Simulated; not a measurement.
# Magnetic state of HfCrAgS4 from several starts, part 2 of 2

Aim: find out whether HfCrAgS4 carries moments, and which collinear order costs least.

Plane-wave spin-polarised DFT; first run at PBEsol with U = 3.5 eV on Cr d; each input names its own settings.

So far, largest site moment (μB): step 2 (run 1 (ferro +)) 2.98; step 3 (order 2, typed as antiferro q=(1/2,1/2,0) +−) 2.94; step 4 (order 3, typed as antiferro q=(1/2,0,0) +−) 2.99.

## (5) Start 4: antiferro q=(0,1/2,0) +−

Level of this step: PBEsol with U = 3.5 eV on Cr d; plane-wave spin-polarised DFT, collinear, default PAW files, self-consistent single point.

To compare like with like, the orbital state of the lowest run so far is carried over.

This order needs a doubled cell of 14 atoms.

This run holds the same structure in another cell (a 12.220 → 6.110 Å, b 3.599 → 7.198 Å).

File input.yaml:

```yaml
crystal:
  lattice:
    - [6.109967, 0.0, 0.0]
    - [0.0, 7.197856, 0.0]
    - [-0.174555, 0.0, 6.552606]
  atoms:
    - { symbol: Hf, position: [0.0, 0.25, 0.0] }
    - { symbol: Hf, position: [0.0, 0.75, 0.0] }
    - { symbol: Cr, position: [0.5, 0.0, 0.0], spin: 3.0 }
    - { symbol: Cr, position: [0.5, 0.5, 0.0], spin: -3.0 }
    - { symbol: Ag, position: [0.5, 0.0, 0.5] }
    - { symbol: Ag, position: [0.5, 0.5, 0.5] }
    - { symbol: S, position: [0.820102, 0.0, 0.7816] }
    - { symbol: S, position: [0.820102, 0.5, 0.7816] }
    - { symbol: S, position: [0.341244, 0.25, 0.789212] }
    - { symbol: S, position: [0.341244, 0.75, 0.789212] }
    - { symbol: S, position: [0.658756, 0.25, 0.210788] }
    - { symbol: S, position: [0.658756, 0.75, 0.210788] }
    - { symbol: S, position: [0.179898, 0.0, 0.2184] }
    - { symbol: S, position: [0.179898, 0.5, 0.2184] }
magnetization:
  spin_polarized: true
kpoints:
  mp_grid: { grid: [4, 3, 4] }
hamiltonian:
  xc: pbesol
  hubbard:
    occupation_matrices:
      a1_more:
        matrix:
          - [0.9868, 0.0015, 0.0, 0.0027, 0.0]
          - [0.0015, 0.7053, 0.0, -0.2104, 0.0]
          - [0.0, 0.0, 0.6786, 0.0, 0.212]
          - [0.0027, -0.2104, 0.0, 0.8278, 0.0]
          - [0.0, 0.0, 0.212, 0.0, 0.8344]
      a1_less:
        matrix:
          - [0.0644, 0.0028, 0.0, -0.0007, 0.0]
          - [0.0028, 0.1831, 0.0, 0.0908, 0.0]
          - [0.0, 0.0, 0.1909, 0.0, -0.0814]
          - [-0.0007, 0.0908, 0.0, 0.1308, 0.0]
          - [0.0, 0.0, -0.0814, 0.0, 0.125]
    sites:
      - { site: 2, l: d, u_eff: 3.5, starting_ns: [{ spin: up, occupation_matrix: a1_more }, { spin: down, occupation_matrix: a1_less }] }
      - { site: 3, l: d, u_eff: 3.5, starting_ns: [{ spin: up, occupation_matrix: a1_less }, { spin: down, occupation_matrix: a1_more }] }
    projectors: ortho-atomic
scf:
  occupations: { method: fermi_dirac, width: 0.1 }
  lower_state_search: "off"
checkpoint:
  write: ground.run
  compress: false
  write_wavefunctions: false
  write_every: 100000
```

Command:

```
$ dft run input.yaml --threads 4 --pin off --max-ram 8192MiB --backend cpu --events-out ev --progress --plain --runs-dir out
```

Numbers of over 12 decimals in the logs are rounded to 6 here.

Output:

```text
[...]
Crystal: 14 atoms, lattice volume = 288.175 Å³
Basis set: ecut = 420 eV, 5605 PW (Γ)
Bands: 104, of which v1, the nominal top of the filled ones, is band 83 counted from 1 (82 counted from 0)
Symmetry: 4 space group operations
[...]
k-points: 20 of 48
[...]
Starting moments: Σ|m| = 6 μB on 2 of 14 sites
[...]
Free energy (F): -60026.688821 eV
[...]
Internal energy: -60026.683110 eV  (E = F + TS)
E sigma→0 (E₀):  -60026.685965 eV
Entropy (-TS):   -0.005711 eV (-0.408 meV/atom)
Fermi energy:    9.548747 eV
[...]
--- Specified on-site occupations, and those of the state reported ---
  electrons in the specified blocks: 9.4542 specified, 9.4468 found
[...]
Occupation matrices written to <dir>
[key lines of the parts left out:]
SCF converged after 15 iterations
Magnetization: 0.0000 μB (83.0000 up, 83.0000 down)
```

The job ended after 19 s (4 threads of Arm Neoverse V1, shared host; peak memory 1.6 GiB; 76 s of CPU time).

The run ends antiferromagnetic, with moments up to 2.95 μB, 3.93 meV an atom above the first run in free energy.

## (6) Order 5, typed as ferro +

The same order again, its shells started from the orbital state of the lowest run.

File input.yaml:

```yaml
crystal:
  lattice:
    - [6.109967, 0.0, 0.0]
    - [0.0, 3.598928, 0.0]
    - [-0.174555, 0.0, 6.552606]
  atoms:
    - { symbol: Hf, position: [0.0, 0.5, 0.0] }
    - { symbol: Cr, position: [0.5, 0.0, 0.0], spin: 3.0 }
    - { symbol: Ag, position: [0.5, 0.0, 0.5] }
    - { symbol: S, position: [0.820102, 0.0, 0.7816] }
    - { symbol: S, position: [0.341244, 0.5, 0.789212] }
    - { symbol: S, position: [0.658756, 0.5, 0.210788] }
    - { symbol: S, position: [0.179898, 0.0, 0.2184] }
magnetization:
  spin_polarized: true
kpoints:
  mp_grid: { grid: [4, 6, 4] }
hamiltonian:
  xc: pbesol
  hubbard:
    occupation_matrices:
      a1_more:
        matrix:
          - [0.9868, 0.0015, 0.0, 0.0027, 0.0]
          - [0.0015, 0.7053, 0.0, -0.2104, 0.0]
          - [0.0, 0.0, 0.6786, 0.0, 0.212]
          - [0.0027, -0.2104, 0.0, 0.8278, 0.0]
          - [0.0, 0.0, 0.212, 0.0, 0.8344]
      a1_less:
        matrix:
          - [0.0644, 0.0028, 0.0, -0.0007, 0.0]
          - [0.0028, 0.1831, 0.0, 0.0908, 0.0]
          - [0.0, 0.0, 0.1909, 0.0, -0.0814]
          - [-0.0007, 0.0908, 0.0, 0.1308, 0.0]
          - [0.0, 0.0, -0.0814, 0.0, 0.125]
    sites:
      - { site: 1, l: d, u_eff: 3.5, starting_ns: [{ spin: up, occupation_matrix: a1_more }, { spin: down, occupation_matrix: a1_less }] }
    projectors: ortho-atomic
scf:
  occupations: { method: fermi_dirac, width: 0.1 }
  lower_state_search: "off"
checkpoint:
  write: ground.run
  compress: false
  write_wavefunctions: false
  write_every: 100000
```

Output:

```text
[...]
Crystal: 7 atoms, lattice volume = 144.087 Å³
Basis set: ecut = 420 eV, 2797 PW (Γ)
Bands: 52, of which v1, the nominal top of the filled ones, is band 42 counted from 1 (41 counted from 0)
Symmetry: 4 space group operations
[...]
k-points: 40 of 96
[...]
Starting moments: Σ|m| = 3 μB on 1 of 7 sites
[...]
Free energy (F): -30013.371946 eV
[...]
Internal energy: -30013.368520 eV  (E = F + TS)
E sigma→0 (E₀):  -30013.370233 eV
Entropy (-TS):   -0.003425 eV (-0.489 meV/atom)
Fermi energy:    9.537037 eV
[...]
--- Specified on-site occupations, and those of the state reported ---
  electrons in the specified blocks: 4.7271 specified, 4.7262 found
[...]
Occupation matrices written to <dir>
[key lines of the parts left out:]
SCF converged after 15 iterations
Magnetization: 3.0006 μB (43.0003 up, 39.9997 down)
```

It took 16 s on 4 threads; peak memory 0.87 GiB.

The run ends ferromagnetic, with moments up to 2.98 μB.

It ends on the same state as the earlier run of this order.

## (7) Run 6 (antiferro q=(1/2,1/2,0) +−)

An open shell under U can end in several orbital states, so this order is run again from the occupation matrices of the lowest run so far.

File input.yaml:

```yaml
crystal:
  lattice:
    - [12.219934, 0.0, 0.0]
    - [6.109967, 3.598928, 0.0]
    - [-0.174555, 0.0, 6.552606]
  atoms:
    - { symbol: Hf, position: [0.75, 0.5, 0.0] }
    - { symbol: Hf, position: [0.25, 0.5, 0.0] }
    - { symbol: Cr, position: [0.25, 0.0, 0.0], spin: 3.0 }
    - { symbol: Cr, position: [0.75, 0.0, 0.0], spin: -3.0 }
    - { symbol: Ag, position: [0.25, 0.0, 0.5] }
    - { symbol: Ag, position: [0.75, 0.0, 0.5] }
    - { symbol: S, position: [0.410051, 0.0, 0.7816] }
    - { symbol: S, position: [0.910051, 0.0, 0.7816] }
    - { symbol: S, position: [0.920622, 0.5, 0.789212] }
    - { symbol: S, position: [0.420622, 0.5, 0.789212] }
    - { symbol: S, position: [0.079378, 0.5, 0.210788] }
    - { symbol: S, position: [0.579378, 0.5, 0.210788] }
    - { symbol: S, position: [0.089949, 0.0, 0.2184] }
    - { symbol: S, position: [0.589949, 0.0, 0.2184] }
magnetization:
  spin_polarized: true
kpoints:
  mp_grid: { grid: [4, 8, 4] }
hamiltonian:
  xc: pbesol
  hubbard:
    occupation_matrices:
      a1_more:
        matrix:
          - [0.9868, 0.0015, 0.0, 0.0027, 0.0]
          - [0.0015, 0.7053, 0.0, -0.2104, 0.0]
          - [0.0, 0.0, 0.6786, 0.0, 0.212]
          - [0.0027, -0.2104, 0.0, 0.8278, 0.0]
          - [0.0, 0.0, 0.212, 0.0, 0.8344]
      a1_less:
        matrix:
          - [0.0644, 0.0028, 0.0, -0.0007, 0.0]
          - [0.0028, 0.1831, 0.0, 0.0908, 0.0]
          - [0.0, 0.0, 0.1909, 0.0, -0.0814]
          - [-0.0007, 0.0908, 0.0, 0.1308, 0.0]
          - [0.0, 0.0, -0.0814, 0.0, 0.125]
    sites:
      - { site: 2, l: d, u_eff: 3.5, starting_ns: [{ spin: up, occupation_matrix: a1_more }, { spin: down, occupation_matrix: a1_less }] }
      - { site: 3, l: d, u_eff: 3.5, starting_ns: [{ spin: up, occupation_matrix: a1_less }, { spin: down, occupation_matrix: a1_more }] }
    projectors: ortho-atomic
scf:
  occupations: { method: fermi_dirac, width: 0.1 }
  lower_state_search: "off"
checkpoint:
  write: ground.run
  compress: false
  write_wavefunctions: false
  write_every: 100000
```

Output:

```text
[...]
Crystal: 14 atoms, lattice volume = 288.175 Å³
Basis set: ecut = 420 eV, 5625 PW (Γ)
Bands: 104, of which v1, the nominal top of the filled ones, is band 83 counted from 1 (82 counted from 0)
Symmetry: 4 space group operations
[...]
k-points: 46 of 128
[...]
Starting moments: Σ|m| = 6 μB on 2 of 14 sites
[...]
Free energy (F): -60026.679323 eV
[...]
Internal energy: -60026.673517 eV  (E = F + TS)
E sigma→0 (E₀):  -60026.676420 eV
Entropy (-TS):   -0.005805 eV (-0.415 meV/atom)
Fermi energy:    9.511968 eV
[...]
--- Specified on-site occupations, and those of the state reported ---
  electrons in the specified blocks: 9.4542 specified, 9.4445 found
[...]
Occupation matrices written to <dir>
[key lines of the parts left out:]
SCF converged after 15 iterations
Magnetization: 0.0000 μB (83.0000 up, 83.0000 down)
```

Run time: 44 s. Hardware: 4 threads; peak memory 2.5 GiB.

The run ends antiferromagnetic, with moments up to 2.94 μB, 4.61 meV an atom above the first run in free energy.

It ends on the same state as the earlier run of this order.

## (8) The states side by side

Lowest of the starts tried; no proof of the ground state. Ranking, by row:

```csv
typed order,final state,order kept,energy over the lowest (meV an atom),energy (meV a magnetic atom),largest moment (μB),net moment (μB a cell),atoms
"antiferro q=(1/2,0,0) +-",antiferromagnetic,yes,0,0,2.987,0,14
ferro +,ferromagnetic,yes,1.161,8.124,2.983,3.001,7
"antiferro q=(0,1/2,0) +-",antiferromagnetic,yes,5.094,35.66,2.95,0,14
"antiferro q=(1/2,1/2,0) +-",antiferromagnetic,yes,5.773,40.41,2.94,0,14
```

## (9) Do the couplings give these energies?

Couplings from a run on the lowest state (constrained moments), for some of the shells:

```csv
pair,distance (Å),mean J (meV),range within the shell (meV)
Cr–Cr,3.60,9.18,0
Cr–Cr,6.11,0.178,0
Cr–Cr,6.55,-0.0595,0
Cr–Cr,7.09,-1.10,0
Cr–Cr,7.20,-0.757,0
Cr–Cr,7.48,0.0431,0
Cr–Cr,8.84,0.0102,0
Cr–Cr,9.08,-0.0114,0
```

With E = −Σ J e·e over ordered pairs, summed pair by pair out to 11.40 Å, the orders cost (meV a magnetic atom):

```csv
typed order,self-consistent,from the couplings
"antiferro q=(1/2,0,0) +-",0.0,0.0
ferro +,8.1,8.0
"antiferro q=(0,1/2,0) +-",35.7,36.2
"antiferro q=(1/2,1/2,0) +-",40.4,46.0
```

## (10) What came out

```yaml
lowest_state_found: antiferromagnetic (typed antiferro q=(1/2,0,0) +−)
largest_site_moment_in_that_state: 2.99 μB
net_moment_a_cell_in_that_state: 0 μB
next_state: ferromagnetic, 8.12 meV a magnetic atom higher
```

What this shows: Of the runs that finished, the antiferromagnetic state from the start «antiferro q=(1/2,0,0) +−» lies lowest, with moments up to 2.99 μB, 8.1 meV a magnetic atom below the next, a ferromagnetic state. The moments on Cr change by no more than 2 % between the orders, so they keep their size. A coupling run on the lowest state with moments reads a negative rotation (-0.73 meV a cell at q = (0.00, 0.00, -0.50) of its cell, a point of a coarse mesh), so another order, collinear or not, may lie lower; for orders in the ranking the self-consistent energies outweigh this reading. The couplings rank the orders as the self-consistent runs do; the largest miss is 5.64 meV, on an order at 40.4 meV.

**Limits.** The k meshes of the cells are not all equivalent, which blurs small differences. Only the starts of this study were tried, which is no proof of the ground state: further patterns and wavevectors are not in the ranking. The cell is a computed entry of a database, at its computed volume; whether it is the phase that this substance takes at low temperature was not checked, so the results belong to this structure alone. The program's own search for lower states was off in the run that this rests on.

[Logs and program files are shortened in this print: banners, set-up blocks, solver, clock and traceback lines can be left out without a mark of their own.]

[Logs are printed without paths, hosts, clocks, repeated set-up lines and the standing remarks that a program may print on its own settings, such as how far it seeks lower states.]

[Hosts, paths, dates, database ids (printed as entryN), source tags and the programs' standing remarks are cut or masked in the printed files.]

[Where a cell is said to come from a database of computed structures, the database is the Materials Project.]
